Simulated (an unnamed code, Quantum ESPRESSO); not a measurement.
# Lattice dynamics of KBr (Pm-3m) in two programs

How does KBr (Pm-3m) vibrate, and is this structure a minimum?

Program: Quantum ESPRESSO 7.5. Level of theory: DFT LDA, scalar-relativistic, plane waves, JTH PAW pseudopotentials. Results are calculated unless marked as measured.

## Step 1: The starting structure

The structure is cubic, space group Pm-3m (No. 221). Conventional cell: a = 4.043 Å, b = 4.043 Å, c = 4.043 Å, α = 90.00°, β = 90.00°, γ = 90.00°. Nearest to K lie 8 Br at 3.50 Å. Nearest to Br lie 8 K at 3.50 Å. Farther neighbours and most contacts between anions are not listed.

Structure file:

```cif
data_structure
_symmetry_space_group_name_H-M 'Pm-3m'
_symmetry_Int_Tables_number 221
_cell_length_a 4.0435
_cell_length_b 4.0435
_cell_length_c 4.0435
_cell_angle_alpha 90.000
_cell_angle_beta 90.000
_cell_angle_gamma 90.000
_cell_volume 66.11
loop_
_atom_site_label
_atom_site_type_symbol
_atom_site_symmetry_multiplicity
_atom_site_Wyckoff_symbol
_atom_site_fract_x
_atom_site_fract_y
_atom_site_fract_z
_atom_site_occupancy
K1 K 1 a 0.00000 0.00000 0.00000 1
Br1 Br 1 b 0.50000 0.50000 0.50000 1
```

## Step 2: A probe with smearing

A cheap run with smearing and empty bands tells whether the crystal has a gap, which decides between fixed occupations and smearing later on.

probe.in reads:

```
&CONTROL
  calculation = 'scf'
  prefix      = 'x'
  outdir      = './tmp'
  pseudo_dir  = './pseudo'
  tprnfor     = .true.
  tstress     = .true.
  verbosity   = 'high'
/
&SYSTEM
  ibrav       = 0
  nat         = 2
  ntyp        = 2
  ecutwfc     = 40.0
  ecutrho     = 200.0
  occupations = 'smearing'
  smearing    = 'gaussian'
  degauss     = 0.01
/
&ELECTRONS
  conv_thr         = 1.0d-07
  mixing_beta      = 0.7
  electron_maxstep = 100
/
ATOMIC_SPECIES
 K      39.0983  K.upf
 Br     79.9040  Br.upf
CELL_PARAMETERS angstrom
     4.043499000    0.000000000    0.000000000
     0.000000000    4.043499000    0.000000000
     0.000000000    0.000000000    4.043499000
ATOMIC_POSITIONS crystal
 K      0.000000000   0.000000000   0.000000000
 Br     0.500000000   0.500000000   0.500000000
K_POINTS automatic
 4 4 4 0 0 0
```

Launch:

```console
$ OMP_NUM_THREADS=1 mpirun -n 4 pw.x -nk 4 -in probe.in > probe.out
```

Log:

```text
[banners, grids, parts of the stress and lines that vanish by symmetry left out]
Program PWSCF v.7.5
     file K.upf: wavefunction(s)  3S 4S 3P 4P 0D renormalized
     file Br.upf: wavefunction(s)  4S 0S 4P 0P renormalized
[...]
kinetic-energy cutoff     =      40.0000  Ry
     charge density cutoff     =     200.0000  Ry
     scf convergence threshold =      1.0E-07
[...]
Exchange-correlation= SLA PW NOGX NOGC
                           (   1   4   0   0   0   0   0)
[...]
48 Sym. Ops., with inversion, found
[...]
(     0          1          0      )
                  (     0          0          1      )
[...]
(  0.0000000  1.0000000  0.0000000 )
                  (  0.0000000  0.0000000  1.0000000 )
[...]
(     0         -1          0      )
[...]
(  0.0000000 -1.0000000  0.0000000 )
[...]
(     0          0          1      )
                  (     1          0          0      )
[...]
( -1.0000000  0.0000000  0.0000000 )
                  (  0.0000000  1.0000000  0.0000000 )
[...]
number of k points=    10  Gaussian smearing, width (Ry)=  0.0100
[...]
End of self-consistent calculation
[...]
the Fermi energy is     2.9208 ev
!    total energy              =    -307.80994809 Ry
[...]
convergence has been achieved in   7 iterations
[...]
atom    1 type  1   force =     0.00000000    0.00000000    0.00000000
     atom    2 type  2   force =     0.00000000    0.00000000    0.00000000
[...]
Total force =     0.000000     Total SCF correction =     0.000000
[...]
total   stress  (Ry/bohr**3)                   (kbar)     P=      -25.62
[...]
XML data file, charge density, pseudopotentials, collected wavefunctions

   JOB DONE.
```

It took 1.8 s on 4 MPI ranks of Arm Neoverse V2, shared host.

This step gave:

```
volume per atom   : 33.06 Å³
pressure          : -2.562 GPa
gap on the k-mesh : 3.464 eV
```

A gap of 3.5 eV opens on this mesh, so the crystal is taken as an insulator; the start stands at -2.6 GPa.

## Step 3: Relaxing the cell and atoms

Frequencies change by per cents with a per cent of volume, so the structure is first brought to rest at this level of theory.

relax.in reads:

```
&CONTROL
  calculation   = 'vc-relax'
  prefix        = 'x'
  outdir        = './tmp'
  pseudo_dir    = './pseudo'
  tprnfor       = .true.
  tstress       = .true.
  forc_conv_thr = 2.0d-05
  etot_conv_thr = 1.0d-07
  nstep         = 40
/
&SYSTEM
  ibrav       = 0
  nat         = 2
  ntyp        = 2
  ecutwfc     = 40.0
  ecutrho     = 200.0
  occupations = 'fixed'
  nbnd        = 10
/
&ELECTRONS
  conv_thr         = 1.0d-11
  mixing_beta      = 0.7
  electron_maxstep = 100
/
&IONS
/
&CELL
  press_conv_thr = 0.1
/
ATOMIC_SPECIES
 K      39.0983  K.upf
 Br     79.9040  Br.upf
CELL_PARAMETERS angstrom
     4.043499000    0.000000000    0.000000000
     0.000000000    4.043499000    0.000000000
     0.000000000    0.000000000    4.043499000
ATOMIC_POSITIONS crystal
 K      0.000000000   0.000000000   0.000000000
 Br     0.500000000   0.500000000   0.500000000
K_POINTS automatic
 6 6 6 0 0 0
```

Launch:

```console
$ OMP_NUM_THREADS=1 mpirun -n 4 pw.x -nk 4 -in relax.in > relax.out
```

Log:

```text
[banners, grids, parts of the stress and lines that vanish by symmetry left out]
[banner, memory and clock lines left out]
Program PWSCF v.7.5

[...]
kinetic-energy cutoff     =      40.0000  Ry
     charge density cutoff     =     200.0000  Ry
     scf convergence threshold =      1.0E-11
[...]
energy convergence thresh.=      1.0E-07
     force convergence thresh. =      2.0E-05
     press convergence thresh. =      1.0E-01
     Exchange-correlation= SLA PW NOGX NOGC
                           (   1   4   0   0   0   0   0)
[...]
48 Sym. Ops., with inversion, found
[...]
number of k points=    20
[...]
End of self-consistent calculation
[...]
highest occupied, lowest unoccupied level (ev):     2.0195    5.4879
!    total energy              =    -307.81030547 Ry
[...]
convergence has been achieved in  14 iterations
[...]
atom    1 type  1   force =     0.00000000    0.00000000    0.00000000
     atom    2 type  2   force =     0.00000000    0.00000000    0.00000000
     Total force =     0.000000     Total SCF correction =     0.000000
[...]
total   stress  (Ry/bohr**3)                   (kbar)     P=      -25.99
[...]
number of bfgs steps    =   0
[...]
CELL_PARAMETERS (angstrom)
[...]
ATOMIC_POSITIONS (crystal)
K                0.0000000000        0.0000000000        0.0000000000
Br               0.5000000000        0.5000000000        0.5000000000
[...]
New effective cutoffs (rho, wfc):  200.56   40.34
[...]
End of self-consistent calculation
[...]
highest occupied, lowest unoccupied level (ev):     2.1256    5.6325
!    total energy              =    -307.81131890 Ry
[...]
convergence has been achieved in  11 iterations
[...]
atom    1 type  1   force =     0.00000000    0.00000000    0.00000000
     atom    2 type  2   force =     0.00000000    0.00000000    0.00000000
     Total force =     0.000000     Total SCF correction =     0.000000
[...]
total   stress  (Ry/bohr**3)                   (kbar)     P=      -24.64
[...]
number of bfgs steps    =   1
[...]
WARNING: bfgs curvature condition failed, Theta= 0.851
[...]
CELL_PARAMETERS (angstrom)
[...]
ATOMIC_POSITIONS (crystal)
K                0.0000000000        0.0000000000        0.0000000000
Br               0.5000000000        0.5000000000        0.5000000000
[...]
New effective cutoffs (rho, wfc):  203.25   40.89
[...]
End of self-consistent calculation
[...]
highest occupied, lowest unoccupied level (ev):     2.2892    5.8561
!    total energy              =    -307.81271616 Ry
[...]
convergence has been achieved in  12 iterations
[...]
atom    1 type  1   force =     0.00000000    0.00000000    0.00000000
     atom    2 type  2   force =     0.00000000    0.00000000    0.00000000
     Total force =     0.000000     Total SCF correction =     0.000000
[...]
total   stress  (Ry/bohr**3)                   (kbar)     P=      -22.38
[...]
number of bfgs steps    =   2
[...]
CELL_PARAMETERS (angstrom)
[...]
ATOMIC_POSITIONS (crystal)
[...]
New effective cutoffs (rho, wfc):  207.40   41.72
[...]
End of self-consistent calculation
[...]
convergence has been achieved in  17 iterations
[...]
atom    1 type  1   force =     0.00000000    0.00000000    0.00000000
     atom    2 type  2   force =     0.00000000    0.00000000    0.00000000
     Total force =     0.000000     Total SCF correction =     0.000000
[...]
total   stress  (Ry/bohr**3)                   (kbar)     P=        2.88
[...]
number of bfgs steps    =   5
[...]
New effective cutoffs (rho, wfc):  221.08   44.47
[...]
highest occupied, lowest unoccupied level (ev):     3.4194    7.4251
!    total energy              =    -307.81717483 Ry
[...]
convergence has been achieved in  14 iterations
[...]
atom    1 type  1   force =     0.00000000    0.00000000    0.00000000
     atom    2 type  2   force =     0.00000000    0.00000000    0.00000000
     Total force =     0.000000     Total SCF correction =     0.000000
[...]
total   stress  (Ry/bohr**3)                   (kbar)     P=       -0.30
[...]
number of bfgs steps    =   6
[...]
New effective cutoffs (rho, wfc):  221.26   44.51
[...]
highest occupied, lowest unoccupied level (ev):     3.4310    7.4414
!    total energy              =    -307.81717530 Ry
[...]
convergence has been achieved in  12 iterations
[...]
atom    1 type  1   force =     0.00000000    0.00000000    0.00000000
     atom    2 type  2   force =     0.00000000    0.00000000    0.00000000
     Total force =     0.000000     Total SCF correction =     0.000000
[...]
total   stress  (Ry/bohr**3)                   (kbar)     P=       -0.01
[...]
number of bfgs steps    =   7
[...]
small trust_radius: resetting bfgs history
[...]
CELL_PARAMETERS (angstrom)
[...]
ATOMIC_POSITIONS (crystal)
[...]
New effective cutoffs (rho, wfc):  221.26   44.51
[...]
End of self-consistent calculation
[...]
highest occupied, lowest unoccupied level (ev):     3.4310    7.4415
!    total energy              =    -307.81717530 Ry
[...]
convergence has been achieved in   4 iterations
[...]
atom    1 type  1   force =     0.00000000    0.00000000    0.00000000
     atom    2 type  2   force =     0.00000000    0.00000000    0.00000000
     Total force =     0.000000     Total SCF correction =     0.000000
[...]
total   stress  (Ry/bohr**3)                   (kbar)     P=       -0.01
[...]
bfgs converged in   9 scf cycles and   8 bfgs steps
[...]
End of BFGS Geometry Optimization
     Final enthalpy           =    -307.8171753022 Ry
     File ./tmp/x.bfgs deleted, as requested
[...]
CELL_PARAMETERS (angstrom)
[...]
ATOMIC_POSITIONS (crystal)
K                0.0000000000        0.0000000000        0.0000000000
Br               0.5000000000        0.5000000000        0.5000000000
[...]
Final scf calculation at the relaxed structure.
[...]
kinetic-energy cutoff     =      40.0000  Ry
     charge density cutoff     =     200.0000  Ry
     scf convergence threshold =      1.0E-13
[...]
press convergence thresh. =      1.0E-01
     Exchange-correlation= SLA PW NOGX NOGC
                           (   1   4   0   0   0   0   0)
[...]
48 Sym. Ops., with inversion, found
[...]
number of k points=    20
[...]
c_bands:  1 eigenvalues not converged
     c_bands:  1 eigenvalues not converged
[...]
End of self-consistent calculation
[...]
highest occupied, lowest unoccupied level (ev):     3.4311    7.4414
!    total energy              =    -307.81711732 Ry
[...]
convergence has been achieved in  21 iterations
[...]
atom    1 type  1   force =     0.00000000    0.00000000    0.00000000
     atom    2 type  2   force =     0.00000000    0.00000000    0.00000000
     Total force =     0.000000     Total SCF correction =     0.000000
[...]
total   stress  (Ry/bohr**3)                   (kbar)     P=        0.10
[...]
XML data file, charge density, pseudopotentials, collected wavefunctions
```

Wall time 17 s (4 MPI ranks); 67 s of CPU time.

Relaxation path:

```
step  energy less that of the first step (eV)  largest force (eV/Å)  pressure (GPa)  volume (Å³)
   1                                   0.0000                0.0000           -2.60        66.11
   2                                  -0.0138                0.0000           -2.46        65.24
   3                                  -0.0328                0.0000           -2.24        63.94
   4                                  -0.0572                0.0000           -1.84        62.04
   5                                  -0.0830                0.0000           -1.08        59.25
   6                                  -0.0929                0.0000            0.29        55.65
   7                                  -0.0935                0.0000           -0.03        56.37
   8                                  -0.0935                0.0000            0.00        56.30
   9                                  -0.0935                0.0000            0.00        56.30
  10                                  -0.0927                0.0000            0.01        56.30
```

```
conventional cell, symmetrised  before  after   change
                         a (Å)   4.043  3.833   -5.2 %
                         b (Å)   4.043  3.833   -5.2 %
                         c (Å)   4.043  3.833   -5.2 %
              volume (Å³/atom)   33.06  28.15  -14.8 %
```

The relaxed structure:

```xyz
2
Lattice="3.8327 0.0000 0.0000 0.0000 3.8327 0.0000 0.0000 0.0000 3.8327" Properties=species:S:1:pos:R:3 pbc="T T T"
K     0.0000    0.0000    0.0000
Br    1.9163    1.9163    1.9163
```

The last row of the table of steps is pw.x's closing run on a basis chosen anew for the final cell, so its energy can jump.

Numbers from this step:

```yaml
volume_per_atom: 28.15 Å³
pressure: 0.01 GPa
gap_on_the_k_mesh: 4.010 eV
```

The volume changes by -14.8 % from the cell with which this run began.

## Step 4: Self-consistent run for the response

The response is built on this ground state, so it is converged far tighter than an energy would need. With a gap, occupations are fixed, which also allows the response to an electric field.

scf.in reads:

```
&CONTROL
  calculation = 'scf'
  prefix      = 'x'
  outdir      = './tmp'
  pseudo_dir  = './pseudo'
  tprnfor     = .true.
  tstress     = .true.
/
&SYSTEM
  ibrav       = 0
  nat         = 2
  ntyp        = 2
  ecutwfc     = 40.0
  ecutrho     = 200.0
  occupations = 'fixed'
  nbnd        = 10
/
&ELECTRONS
  conv_thr         = 1.0d-12
  mixing_beta      = 0.7
  electron_maxstep = 100
/
ATOMIC_SPECIES
 K      39.0983  K.upf
 Br     79.9040  Br.upf
CELL_PARAMETERS angstrom
     3.832695647    0.000000000    0.000000000
     0.000000000    3.832695647    0.000000000
     0.000000000    0.000000000    3.832695647
ATOMIC_POSITIONS crystal
 K      0.000000000   0.000000000   0.000000000
 Br     0.500000000   0.500000000   0.500000000
K_POINTS automatic
 6 6 6 0 0 0
```

Launch:

```console
$ OMP_NUM_THREADS=1 mpirun -n 4 pw.x -nk 4 -in scf.in > scf.out
```

Log:

```text
[banners, grids, parts of the stress and lines that vanish by symmetry left out]
[banner, memory and clock lines left out]
Program PWSCF v.7.5

[...]
kinetic-energy cutoff     =      40.0000  Ry
     charge density cutoff     =     200.0000  Ry
     scf convergence threshold =      1.0E-12
[...]
Exchange-correlation= SLA PW NOGX NOGC
                           (   1   4   0   0   0   0   0)
[...]
48 Sym. Ops., with inversion, found
[...]
number of k points=    20
[...]
End of self-consistent calculation
[...]
highest occupied, lowest unoccupied level (ev):     3.4311    7.4414
!    total energy              =    -307.81711732 Ry
[...]
convergence has been achieved in  22 iterations
[...]
atom    1 type  1   force =     0.00000000    0.00000000    0.00000000
     atom    2 type  2   force =     0.00000000    0.00000000    0.00000000
     Total force =     0.000000     Total SCF correction =     0.000000
[...]
total   stress  (Ry/bohr**3)                   (kbar)     P=        0.10
[...]
XML data file, charge density, pseudopotentials, collected wavefunctions
```

Run time: 3.5 s. Hardware: 4 MPI ranks; 14 s of CPU time.

The cell stands at 0.01 GPa, close enough for phonons.

[end of part 1 of 4]

[Host names and launcher messages were left out of these logs when they were recorded.]

[Logs are printed without paths, hosts, clocks, repeated set-up lines and the standing remarks that a program may print on its own settings, such as how far it seeks lower states.]

[Hosts, paths, dates, database ids (printed as entryN), source tags and the programs' standing remarks are cut or masked in the printed files.]
